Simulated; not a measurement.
## BiTeI (P3m1): the LDA gap against the k mesh of the density

Wanted: the cheapest k mesh of the density that holds the LDA gap of BiTeI (P3m1).

Program: an electronic-structure code. Level of theory: DFT, LDA, plane waves, PAW; PAW set soft_1. Results are calculated unless marked as measured.

## (1) The structure

Symmetry: P3m1, No. 156, trigonal system. The conventional cell has a = 4.339 Å, b = 4.339 Å, c = 6.854 Å, α = 90.00°, β = 90.00°, γ = 120.00°. Nearest to Bi lie 3 Te at 3.02 Å and 3 I at 3.25 Å. Te has 3 Bi at 3.02 Å nearest. I has 3 Bi at 3.25 Å nearest. Farther neighbours and most contacts between anions are not listed.

Geometry: measured lattice cell, ions relaxed with LDA; the structure entry is the Materials Project's. The runs that relaxed it are not among those shown. Spin-orbit coupling is left out unless a step names it.

## (2) k mesh of the density: 3×3×2

File input.yaml:

```yaml
crystal:
  lattice:
    - [4.3391, 0.0, 0.0]
    - [-2.16955, 3.757771, 0.0]
    - [0.0, 0.0, 6.854]
  atoms:
    - { symbol: Bi, position: [0.0, 0.0, 0.921036962] }
    - { symbol: Te, position: [0.6666666667, 0.3333333333, 0.6749445751] }
    - { symbol: I, position: [0.3333333333, 0.6666666667, 0.2233184529] }
kpoints:
  mp_grid: { grid: [3, 3, 2] }
  band_path:
    path:
      - [0.0, 0.0, 0.0]
      - [0.49999999, 1.0e-08, 0.0]
      - [0.33333333, 0.33333335, 0.0]
      - [0.0, 0.0, 0.5]
      - [0.49999999, 1.0e-08, 0.5]
      - [0.33333333, 0.33333335, 0.5]
      - [0.033333333, 0.033333335, 0.5]
    npoints: 1
hamiltonian:
  xc: lda
  pseudopotentials: { kind: paw, paw: { folder: soft_1 }, xc_functional: pbe }
scf:
  occupations: { method: fixed }
  n_extra_bands: 5
output:
  eigenvalues: true
```

Launch:

```bash
dft run input.yaml --threads 3 --pin off --max-ram 92160MiB --backend cuda --events-out ev --progress --plain --runs-dir out --devices 1 --max-vram 13GiB
```

Numbers of over 12 decimals in the logs are rounded to 6 here.

The program printed:

```text
scf.n_extra_bands = 5 over 24 filled bands (N_el = 48.0): the run solves 29 bands
GPUs: using 1 of 1 available (devices: 1).
Engine: dft, x86_64-unknown-linux-gnu
Pseudopotentials: kind: paw
Pseudopotential: Bi, paw, valence charge 15, recommended cutoff 420 eV (normal), soft_1/Bi.paw
Pseudopotential: Te, paw, valence charge 16, recommended cutoff 420 eV (normal), soft_1/Te.paw
Pseudopotential: I, paw, valence charge 17, recommended cutoff 420 eV (normal), soft_1/I.paw
Functional definition: SPW92
  exchange = slater_x
  correlation = pw_c
device memory: the entry about to start is reckoned to put 2.3 GiB on a device that reports 52.2 GiB free (of which the cap on the GPU budget leaves the run 13.0 GiB)
GPU FFT provider: cuFFT
GPU libraries: cuBLAS 13.8.2, cuFFT 12.4.0, cuSOLVER 12.3.4
Crystal: 3 atoms, lattice volume = 111.757 Å³
Basis set: ecut = 420 eV, 2213 PW (Γ)
Bands: 29, of which v1, the nominal top of the filled ones, is band 24 counted from 1 (23 counted from 0)
Symmetry: 6 space group operations
Space group: P3m1 (ITA 156), of the structure as read, at distance tolerance 4.8e-5 Å
k-points: 6 of 18 (time reversal used)
Non-local potential: Bi, projectors of the file, l = 0: 2, l = 1: 2, l = 2: 2, l = 3: 1
Non-local potential: Te, projectors of the file, l = 0: 2, l = 1: 2, l = 2: 2, l = 3: 1
Non-local potential: I, projectors of the file, l = 0: 2, l = 1: 2, l = 2: 2, l = 3: 1
PAW form: soft (Blöchl's): semilocal exchange-correlation on the pseudo side does not see the compensation charge
PAW frozen core: Bi, regenerated for the run's functional, and the local potential with it (the file was generated under x = pbe(κ = 0.804, μ = 0.219515), c = pbe(β = 0.066725))
PAW frozen core: Te, regenerated for the run's functional, and the local potential with it (the file was generated under x = pbe(κ = 0.804, μ = 0.219515), c = pbe(β = 0.066725))
PAW frozen core: I, regenerated for the run's functional, and the local potential with it (the file was generated under x = pbe(κ = 0.804, μ = 0.219515), c = pbe(β = 0.066725))
PAW one-centre angular grid: Bi, 590 points (default); XC on 64 Gauss nodes
PAW one-centre angular grid: Te, 590 points (default); XC on 64 Gauss nodes
PAW one-centre angular grid: I, 590 points (default); XC on 64 Gauss nodes
Initial density: superposition of atomic densities (chi_scale 0.1, normalization cell, long waves kept (reshape's long-wave potential 0.16 eV rms))
Initial wavefunctions: pseudopotential atomic-orbital guess
GPU buffer pool allocated for 43200 grid points (all kernels)
GPU transforms: local potential and band sums: pruned to the plane-wave sphere, on 30×30×45
Functional: x = slater, c = lda
SCF iter   1: F=—  HF=-26274.060542 eV  |F-HF|=—  |Δ(HF+E_count)|=         —  Δρ=4.58e-2  dr2=1.21e1  ethr=3.10e-3  ⟨swp⟩=5.0  Hψ=646  notcnv=0  defer=14
preconditioner: auto → Resta (q_TF=auto, 2.370 Å⁻¹)  ε∞=3.8  [insulator: Δε(μ)=1.020 eV  Ē_g=8.895 eV  n_scr=22 (ndim 8)  ℏωp=14.9 eV  f_vac=0.036  ε∞_Penn≈3.8]
SCF iter   2: F=—  HF=-26271.976677 eV  |F-HF|=—  |Δ(HF+E_count)|=    2.08e0  Δρ=1.11e-2  dr2=1.31e-1  ethr=3.10e-3  ⟨swp⟩=4.3  Hψ=419  notcnv=0  defer=14
SCF iter   3: F=—  HF=-26271.979310 eV  |F-HF|=—  |Δ(HF+E_count)|=   2.63e-3  Δρ=6.46e-3  dr2=4.17e-2  ethr=2.73e-4  ⟨swp⟩=2.5  Hψ=324  notcnv=0  defer=15
SCF iter   4: F=—  HF=-26271.984478 eV  |F-HF|=—  |Δ(HF+E_count)|=   5.17e-3  Δρ=8.24e-4  dr2=9.25e-4  ethr=8.69e-5  ⟨swp⟩=2.3  Hψ=239  notcnv=0  defer=16
SCF iter   5: F=—  HF=-26271.984424 eV  |F-HF|=—  |Δ(HF+E_count)|=   5.42e-5  Δρ=2.41e-4  dr2=1.12e-4  ethr=1.93e-6  ⟨swp⟩=2.3  Hψ=296  notcnv=0  defer=16
SCF iter   6: F=—  HF=-26271.984483 eV  |F-HF|=—  |Δ(HF+E_count)|=   5.97e-5  Δρ=8.04e-5  dr2=2.77e-5  ethr=2.34e-7  ⟨swp⟩=2.0  Hψ=231  notcnv=0  defer=15
SCF iter   7: F=—  HF=-26271.984686 eV  |F-HF|=—  |Δ(HF+E_count)|=   2.03e-4  Δρ=2.61e-5  dr2=1.55e-6  ethr=5.77e-8  ⟨swp⟩=2.3  Hψ=235  notcnv=0  defer=14
SCF iter   8: F=-26271.984686 eV  HF=-26271.984686 eV  |F-HF|=6.20e-9  |Δ(HF+E_count)|=   3.07e-7  Δρ=5.67e-6  dr2=6.15e-8  ethr=2.08e-10  ⟨swp⟩=12.8  Hψ=1001  notcnv=0
SCF 1 converged in 8 iterations: F = -26271.984686 eV  dr2 = 6.15e-8
[...]
device memory: the entry about to start is reckoned to put 1.3 GiB on a device that reports 52.7 GiB free (of which the cap on the GPU budget leaves the run 13.0 GiB)
NSCF: frozen V_eff on 7 k-points
SCF converged after 8 iterations
Free energy (F): -26271.984686 eV
Harris-Foulkes:  -26271.984686 eV  (|F-HF|=6.20e-9)
Internal energy: -26271.984686 eV  (E = F + TS)
E sigma→0 (E₀):  -26271.984686 eV
Fermi energy:    7.053955 eV
--- Per-component energies (eV) ---
  E_band       = -781.512847
  E_kinetic    = 586.266232
  E_local      = -5367.309934  (includes V_loc(G=0)·N_el)
  E_nonlocal   = 605.393554
  E_hartree    = 2382.030796
  E_xc         = -381.054966
  E_vxc        = -346.253966  (∫ρ·V_xc dr)
  E_paw        = -19495.670512  (= ΣΔE_a)
  E_vpaw       = -1023.663739  (= ΣTr[D̂ρ^β])
  E_aug_tail   = -0.002174  (compensation charges beyond the density's cutoff)
  E_ewald      = -4603.092693
  E_core_change = 1.455012  (= ΣΔE_core)
  E_smearing   = -0.000000  (= −TS)
  E_closure    = -0.000000  (closes the sum)
  Σ components = -26271.984686   (vs F -26271.984686, Δ=0.00e0)
--- Band table (eV; the first three rows and the last of 6) ---
  k-point 0: bands = [... 20 lower, 5.7140, 6.2186, 6.2186, 6.2829, 8.6102, 9.1640, 9.1640, 12.9419, ... 1 higher]
  k-point 1: bands = [... 20 lower, 5.6128, 6.4398, 6.4398, 7.0540, 8.1471, 8.8761, 8.8761, 12.4816, ... 1 higher]
  k-point 2: bands = [... 20 lower, 4.5538, 5.4759, 6.2967, 6.6214, 8.7261, 9.5998, 10.4425, 11.5339, ... 1 higher]
  k-point 5: bands = [... 20 lower, 3.3704, 6.0413, 6.2839, 6.6086, 9.0063, 9.5107, 9.9593, 13.6509, ... 1 higher]
```

The job ended after 7.4 s (1 × NVIDIA H100 80GB HBM3 (shared by 6 runs) with 3 threads of AMD EPYC 7R13 (Zen 3), shared host; peak memory 0.94 GiB).

In the SCF lines HF is the Harris–Foulkes energy and dr2 the Hartree energy of the density residual, in eV; the loop may stop once dr2 is under the threshold and the program's other checks hold. Hψ counts applications of the Hamiltonian.

Numbers from this step:

```
gap                  : 1.056 eV
valence top at       : k = (0.033, 0.033, 0.500)
conduction bottom at : A
least direct gap     : 1.093 eV
```

The gap is indirect, with the least direct gap 0.04 eV higher.

## (3) k mesh of the density: 6×6×2

input.yaml, as its differences from that of step 2:

```diff
@@ -10,3 +10,3 @@
 kpoints:
-  mp_grid: { grid: [3, 3, 2] }
+  mp_grid: { grid: [6, 6, 2] }
   band_path:
@@ -29 +29,5 @@
   eigenvalues: true
+  write_density: true
+  write_potential: true
+  elf: true
+  volumetric_format: npy
```

The program printed:

```text
[...]
GPUs: using 1 of 1 available (devices: 1).
[...]
GPU FFT provider: cuFFT
GPU libraries: cuBLAS 13.8.2, cuFFT 12.4.0, cuSOLVER 12.3.4
Crystal: 3 atoms, lattice volume = 111.757 Å³
Basis set: ecut = 420 eV, 2213 PW (Γ)
Bands: 29, of which v1, the nominal top of the filled ones, is band 24 counted from 1 (23 counted from 0)
Symmetry: 6 space group operations
[...]
--- Band table (eV; the first three rows and the last of 14) ---
  k-point 0: bands = [... 20 lower, 5.7107, 6.1986, 6.1986, 6.2768, 8.6019, 9.1446, 9.1446, 12.9342, ... 1 higher]
  k-point 1: bands = [... 20 lower, 5.6066, 6.4222, 6.4222, 7.0369, 8.1500, 8.8585, 8.8585, 12.4898, ... 1 higher]
  k-point 2: bands = [... 20 lower, 5.1611, 6.3202, 6.3578, 6.8144, 8.6730, 9.3528, 9.3669, 12.4868, ... 1 higher]
  k-point 13: bands = [... 20 lower, 3.3696, 6.0458, 6.2733, 6.6020, 8.9993, 9.4981, 9.9593, 13.6489, ... 1 higher]
[key lines of the parts left out:]
SCF converged after 8 iterations
Free energy (F): -26272.032416 eV
Fermi energy:    7.036900 eV
```

Elapsed: 5 s, on 1 × NVIDIA H100 80GB HBM3 (shared by 6 runs) with 3 threads; peak memory 0.92 GiB.

Numbers from this step:

```
gap                  : 1.071 eV
valence top at       : k = (0.033, 0.033, 0.500)
conduction bottom at : A
least direct gap     : 1.113 eV
```

The gap is 1.071 eV, +0.015 eV from the run before at this level.

## (4) k mesh of the density: 6×6×4 (the default)

input.yaml, the sections that differ from step 3:

```yaml
kpoints:
  mp_grid: { grid: [6, 6, 4] }
  band_path:
    path:
      - [[0.0, 0.0, 0.0], [0.49999999, 1.0e-08, 0.0], [0.33333333, 0.33333335, 0.0], [0.0, 0.0, 0.0], [0.0, 0.0, 0.5], [0.49999999, 1.0e-08, 0.5], [0.33333333, 0.33333335, 0.5], [0.0, 0.0, 0.5]]
      - [[0.49999999, 1.0e-08, 0.5], [0.49999999, 1.0e-08, 0.0]]
      - [[0.33333333, 0.33333335, 0.5], [0.33333333, 0.33333335, 0.0]]
    npoints: 10
scf:
  occupations: { method: fermi_dirac, width: 0.02 }
  n_extra_bands: 5
# crystal, hamiltonian, output: as in step 3
```

The program printed:

```text
[...]
GPUs: using 1 of 1 available (devices: 1).
[...]
GPU FFT provider: cuFFT
GPU libraries: cuBLAS 13.8.2, cuFFT 12.4.0, cuSOLVER 12.3.4
Crystal: 3 atoms, lattice volume = 111.757 Å³
Basis set: ecut = 420 eV, 2213 PW (Γ)
Bands: 29, of which v1, the nominal top of the filled ones, is band 24 counted from 1 (23 counted from 0)
Symmetry: 6 space group operations
[...]
--- Band table (eV; the first three rows and the last of 24) ---
  k-point 0: bands = [... 20 lower, 5.7100, 6.1979, 6.1979, 6.2758, 8.6017, 9.1440, 9.1440, 12.9338, ... 1 higher]
  k-point 1: bands = [... 20 lower, 5.6506, 6.3144, 6.3144, 6.6821, 8.3961, 9.0008, 9.0008, 12.7511, ... 1 higher]
  k-point 2: bands = [... 20 lower, 5.6059, 6.4215, 6.4215, 7.0358, 8.1502, 8.8579, 8.8579, 12.4895, ... 1 higher]
  k-point 23: bands = [... 20 lower, 3.3695, 6.0452, 6.2721, 6.6014, 8.9987, 9.4972, 9.9593, 13.6489, ... 1 higher]
[key lines of the parts left out:]
SCF converged after 8 iterations
Free energy (F): -26272.037097 eV
Fermi energy:    7.598659 eV
```

Wall time 13 s (1 × NVIDIA H100 80GB HBM3 (shared by 6 runs) with 3 threads); peak memory 0.94 GiB; 6.2 s of CPU time.

Numbers from this step:

```
gap                  : 1.072 eV
valence top at       : k = (0.033, 0.033, 0.500)
conduction bottom at : A
least direct gap     : 1.114 eV
```

The gap is 1.072 eV, +0.001 eV from the run before at this level.

## (5) k mesh of the density: 12×12×6

input.yaml, the sections that differ from step 4:

```yaml
kpoints:
  mp_grid: { grid: [12, 12, 6] }
  band_path:
    path:
      - [0.0, 0.0, 0.0]
      - [0.49999999, 1.0e-08, 0.0]
      - [0.33333333, 0.33333335, 0.0]
      - [0.0, 0.0, 0.5]
      - [0.49999999, 1.0e-08, 0.5]
      - [0.33333333, 0.33333335, 0.5]
      - [0.033333333, 0.033333335, 0.5]
    npoints: 1
scf:
  occupations: { method: fixed }
  n_extra_bands: 5
# crystal, hamiltonian, output: as in step 4
```

The program printed:

```text
[...]
GPUs: using 1 of 1 available (devices: 1).
[...]
GPU FFT provider: cuFFT
GPU libraries: cuBLAS 13.8.2, cuFFT 12.4.0, cuSOLVER 12.3.4
Crystal: 3 atoms, lattice volume = 111.757 Å³
Basis set: ecut = 420 eV, 2213 PW (Γ)
Bands: 29, of which v1, the nominal top of the filled ones, is band 24 counted from 1 (23 counted from 0)
Symmetry: 6 space group operations
[...]
--- Band table (eV; the first three rows and the last of 100) ---
  k-point 0: bands = [... 20 lower, 5.7093, 6.1972, 6.1972, 6.2765, 8.6023, 9.1440, 9.1440, 12.9341, ... 1 higher]
  k-point 1: bands = [... 20 lower, 5.6770, 6.2575, 6.2575, 6.4970, 8.5020, 9.0723, 9.0723, 12.9256, ... 1 higher]
  k-point 2: bands = [... 20 lower, 5.6263, 6.3677, 6.3677, 6.8571, 8.2825, 8.9295, 8.9295, 12.6081, ... 1 higher]
  k-point 99: bands = [... 20 lower, 3.3691, 6.0455, 6.2716, 6.6006, 8.9991, 9.4975, 9.9595, 13.6483, ... 1 higher]
[key lines of the parts left out:]
SCF converged after 8 iterations
Free energy (F): -26272.037835 eV
Fermi energy:    7.045191 eV
```

Elapsed: 12 s, on 1 × NVIDIA H100 80GB HBM3 (shared by 6 runs) with 3 threads; peak memory 1 GiB.

Numbers from this step:

```
gap                  : 1.072 eV
valence top at       : k = (0.033, 0.033, 0.500)
conduction bottom at : A
least direct gap     : 1.115 eV
```

The gap is 1.072 eV, as in the run before at this level.

## (6) The series

Differences are against the last row; a negative gap means that bands overlap, and a run with a band path holds that path's time. Times are wall times on 1 × NVIDIA H100 80GB HBM3 (shared by 6 runs) with 3 threads of AMD EPYC 7R13 (Zen 3), shared host, good to a factor of about two.

| k mesh of the density | gap (eV) | direct gap (eV) | gap error (eV) | energy error (meV/atom) | irreducible k | time |
| --- | --- | --- | --- | --- | --- | --- |
| 3×3×2 | 1.056 | 1.093 | −0.017 | +17.7 | 6 | 7.4 s |
| 6×6×2 | 1.071 | 1.113 | −0.001 | +1.8 | 14 | 5 s |
| 6×6×4 | 1.072 | 1.114 | −0.0003 | +0.2 | 24 | 13 s |
| 12×12×6 | 1.072 | 1.115 | +0.000 | +0.0 | 100 | 12 s |

## (7) Results

| Property | Result |
| --- | --- |
| 3×3×2 | 1.056 eV |
| 6×6×2 | 1.071 eV |
| 6×6×4 | 1.072 eV |
| 12×12×6 | 1.072 eV |

In words: The gap holds to 0.02 eV from 3×3×2 on, the cheapest setting tried. At 3×3×2 the gap is off by −0.017 eV and the energy by +18 meV/atom. The gap is read over the mesh and added points near the edges, so meshes differ mainly through the density and, for a hybrid, the exchange operator.

[Paths, hosts, dates, memory and timing lines, banners, echoed tables and standing remarks are left out of the program output.]

[Logs are printed without paths, hosts, clocks, repeated set-up lines and the standing remarks that a program may print on its own settings, such as how far it seeks lower states.]

[Runs of the session that timed out or met a known fault of the program may be left out.]

[Cells called generated may have been cut or substituted from an entry of the Crystallography Open Database or the Materials Project.]

[Hosts, paths, dates, database ids (printed as entryN), source tags and the programs' standing remarks are cut or masked in the printed files.]
